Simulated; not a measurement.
## Collinear magnetic orders of hypothetical ScV2Pb2

Aim: find out whether hypothetical ScV2Pb2 carries moments, and which collinear order costs least.

Calculated with an electronic-structure code; LDA; plane-wave spin-polarised DFT, collinear, default PAW files, relaxation of atoms and cell.

This is a report of a sequence of runs, with most program output left out.

## 1. Starting point

It takes space group I4/mmm (No. 139, tetragonal). Conventional cell: a = 4.156 Å, b = 4.156 Å, c = 11.159 Å, α = 90.00°, β = 90.00°, γ = 90.00°. Nearest to Sc lie 8 Pb at 3.23 Å and 8 V at 3.48 Å. V has 4 Pb at 2.53 Å and 4 V at 2.94 Å and 4 Sc at 3.48 Å nearest. Pb has 4 V at 2.53 Å and 1 Pb at 2.70 Å and 4 Sc at 3.23 Å nearest. invented: LaFe2Ge2 (I4/mmm) with Pb for Ge, V for Fe, Sc for La. Farther neighbours are not listed.

## 2. Coarse relaxation

Cell and atoms are relaxed together, until forces and stress fall under their thresholds.

Contents of input.yaml:

```yaml
crystal:
  lattice:
    - [-2.07811, 2.07811, 5.579688]
    - [2.07811, -2.07811, 5.579688]
    - [2.07811, 2.07811, -5.579688]
  atoms:
    - { symbol: Sc, position: [0.0, 0.0, 0.0] }
    - { symbol: V, position: [0.75, 0.25, 0.5], spin: 1.5 }
    - { symbol: V, position: [0.25, 0.75, 0.5], spin: 1.5 }
    - { symbol: Pb, position: [0.62101412, 0.62101412, 0.0] }
    - { symbol: Pb, position: [0.37898588, 0.37898588, 0.0] }
magnetization:
  spin_polarized: true
kpoints:
  mp_grid: { grid: [8, 8, 8] }
hamiltonian:
  xc: lda
scf:
  occupations: { method: fermi_dirac, width: 0.15 }
  lower_state_search: "off"
relax:
  adjacent_minimum: "off"
  f_tol: 0.05
  max_steps: 40
  cell: { stress_tol: 0.5 }
```

Launch:

```console
dft run input.yaml --threads 2 --pin off --max-ram 5120MiB --backend cpu --events-out ev --progress --plain --runs-dir out
```

Elapsed: 2.6 min, on 2 threads of Arm Neoverse V2, shared host; peak memory 0.63 GiB; 5.1 min of CPU time.

Step by step:

```
step  energy less that of the first step (eV)  largest force component (eV/Å)  pressure (GPa)  volume (Å³)
   1                                   0.0000                          1.4473           10.19        96.38
   2                                  -0.5492                          0.2404            1.03       101.66
   3                                  -0.9372                          0.2183           -0.89       101.16
   4                                  -1.2349                          0.7877            0.17        97.37
   5                                  -1.3473                          0.2086            1.13        95.45
   6                                  -1.3493                          0.1215           -0.81        96.77
   7                                  -1.3516                          0.0010            0.00        96.21
  8*                                  -1.4033                          0.0003            0.85        96.21
   9                                  -1.4184                          0.0060            0.33        96.50
  10                                  -1.4231                          0.0334            0.14        96.57
 11*                                  -1.4233                          0.0333            0.15        96.57
```

Relaxation steps marked * repeat the geometry before them on a plane-wave basis chosen anew for their cell, so energy and pressure can jump there.

The run keeps the 16 symmetry operations that it works with, so distortions that break them were not tested.

```csv
cell as run,before,after,change
a (Å),6.306,7.380,+17.0 %
b (Å),6.306,7.380,+17.0 %
c (Å),6.306,7.380,+17.0 %
α (°),141.52,150.61,+6.4 %
β (°),141.52,150.61,+6.4 %
γ (°),55.55,42.04,-24.3 %
volume (Å³/atom),19.28,19.31,+0.2 %
```

The atoms that moved most (Å, as changes of fractional coordinates times the final cell):

```
atom     dx     dy      dz  length
 Pb4  0.000  0.000  -0.195   0.195
 Pb5  0.000  0.000   0.195   0.195
```

Final coordinates:

```cif
data_structure
_symmetry_space_group_name_H-M 'P 1'
_symmetry_Int_Tables_number 1
_cell_length_a 7.3800
_cell_length_b 7.3800
_cell_length_c 7.3800
_cell_angle_alpha 150.612
_cell_angle_beta 150.612
_cell_angle_gamma 42.045
_cell_volume 96.57
loop_
_atom_site_label
_atom_site_type_symbol
_atom_site_fract_x
_atom_site_fract_y
_atom_site_fract_z
_atom_site_occupancy
Sc1 Sc 0.00000 0.00000 0.00000 1
V2 V 0.75000 0.25000 0.50000 1
V3 V 0.25000 0.75000 0.50000 1
Pb4 Pb 0.60687 0.60687 0.00000 1
Pb5 Pb 0.39313 0.39313 0.00000 1
```

The relaxation ends with a largest force component of 0.033 eV/Å and a pressure of 0.15 GPa.

## 3. Relaxing the structure

This relaxation starts from the cell in which the run before ended, with a plane-wave basis chosen for that cell.

Contents of input.yaml:

```yaml
crystal:
  lattice:
    - [-1.87201457, 1.87201457, 6.88878937]
    - [1.87201457, -1.87201457, 6.88878937]
    - [1.87201457, 1.87201457, -6.88878937]
  atoms:
    - { symbol: Sc, position: [0.0, 0.0, 0.0] }
    - { symbol: V, position: [0.75, 0.25, 0.5], spin: 1.5 }
    - { symbol: V, position: [0.25, 0.75, 0.5], spin: 1.5 }
    - { symbol: Pb, position: [0.60686727, 0.60686727, 0.0] }
    - { symbol: Pb, position: [0.39313273, 0.39313273, 0.0] }
magnetization:
  spin_polarized: true
kpoints:
  mp_grid: { grid: [14, 14, 14] }
hamiltonian:
  xc: lda
scf:
  occupations: { method: fermi_dirac, width: 0.15 }
  lower_state_search: "off"
relax:
  adjacent_minimum: "off"
  f_tol: 0.01
  max_steps: 60
  cell: {}
```

Elapsed: 6.8 min, on 2 threads; peak memory 1.4 GiB; 14 min of CPU time.

Relaxation path:

```csv
step,energy less that of the first step (eV),largest force component (eV/Å),pressure (GPa),volume (Å³)
1,0.0000,0.0326,0.15,96.57
2,0.0004,0.0984,-0.18,96.97
3,-0.0003,0.0018,-0.01,96.73
4,-0.0004,0.0080,-0.05,96.77
5,-0.0005,0.0006,-0.07,96.78
6,-0.0005,0.0005,0.00,96.71
7*,-0.0006,0.0005,0.00,96.71
```

Relaxation steps marked * repeat the geometry before them on a plane-wave basis chosen anew for their cell, so energy and pressure can jump there. Relaxation step 2 was tried and not accepted.

The run keeps the 16 symmetry operations that it works with, so distortions that break them were not tested.

```csv
"conventional cell, symmetrised",before,after,change
a (Å),3.744,3.733,-0.3 %
b (Å),3.744,3.733,-0.3 %
c (Å),13.778,13.879,+0.7 %
volume (Å³/atom),19.31,19.34,+0.2 %
```

The relaxed structure:

```xyz
5
Lattice="-1.8666 1.8666 6.9397 1.8666 -1.8666 6.9397 1.8666 1.8666 -6.9397" Properties=species:S:1:pos:R:3 pbc="T T T"
Sc    0.0000    0.0000    0.0000
V     0.0000    1.8666    3.4698
V     1.8666    0.0000    3.4698
Pb    0.0000    0.0000    8.4255
Pb    0.0000    0.0000    5.4538
```

The cell grew by 0.2 % in volume.

## 4. Start 1: ferro ++

A self-consistent run from these starting moments shows which magnetic state they lead to.

All moments start parallel, the simplest order.

input.yaml, the sections that differ from step 3:

```yaml
crystal:
  lattice:
    - [-1.86658183, 1.86658183, 6.93965602]
    - [1.86658183, -1.86658183, 6.93965602]
    - [1.86658183, 1.86658183, -6.93965602]
  atoms:
    - { symbol: Sc, position: [0.0, 0.0, 0.0] }
    - { symbol: V, position: [0.75, 0.25, 0.5], spin: 1.5 }
    - { symbol: V, position: [0.25, 0.75, 0.5], spin: 1.5 }
    - { symbol: Pb, position: [0.6070562, 0.6070562, 0.0] }
    - { symbol: Pb, position: [0.3929438, 0.3929438, 0.0] }
checkpoint:
  write: ground.run
  compress: false
  write_wavefunctions: false
  write_every: 100000
# magnetization, kpoints, hamiltonian, scf: as in step 3
# relax: removed
```

The job ended after 1.7 min (2 threads; peak memory 1.3 GiB).

The site moment vanishes on all atoms.

The run ends non-magnetic by the rule used here (no moment over 0.15 μB; the largest is 0.000).

## 5. Run 2 (antiferro +−)

Now an order with opposed moments, at the same cutoff and smearing.

Edit input.yaml of step 4 so:

```diff
@@ -8,3 +8,3 @@
     - { symbol: V, position: [0.75, 0.25, 0.5], spin: 1.5 }
-    - { symbol: V, position: [0.25, 0.75, 0.5], spin: 1.5 }
+    - { symbol: V, position: [0.25, 0.75, 0.5], spin: -1.5 }
     - { symbol: Pb, position: [0.6070562, 0.6070562, 0.0] }
```

Wall time 3.8 min (2 threads); peak memory 1.4 GiB.

The site moment vanishes on all atoms.

The run ends non-magnetic by the rule used here (no moment over 0.15 μB; the largest is 0.000).

## 6. What came out

```yaml
lowest_state_found: non-magnetic
starts_that_kept_a_moment: 0 of 2
```

In words: None of the 2 starts keeps a moment, so these runs find no magnetism at this level; orders in larger cells may still exist. The runs' energies spread over under 0.001 meV an atom. Over both relaxations the volume changed by +0.3 %. The shortest V–V distance went from 2.94 to 2.64 Å.

To bear in mind: Only free energies at a smearing of 0.15 eV are compared; with states at the Fermi level the differences shift at zero width. Only the starts of this study were tried, which is no proof of the ground state: further patterns and wavevectors are not in the ranking. The program's own search for lower states was off in the run that this rests on. The compound is invented; its stability against other structures was not tested.

[Logs and program files are shortened in this print: banners, set-up blocks, solver, clock and traceback lines can be left out without a mark of their own.]

[Logs are printed without paths, hosts, clocks, repeated set-up lines and the standing remarks that a program may print on its own settings, such as how far it seeks lower states.]

[Hosts, paths, dates, database ids (printed as entryN), source tags and the programs' standing remarks are cut or masked in the printed files.]

[Where a cell is said to come from a database of computed structures, the database is the Materials Project.]
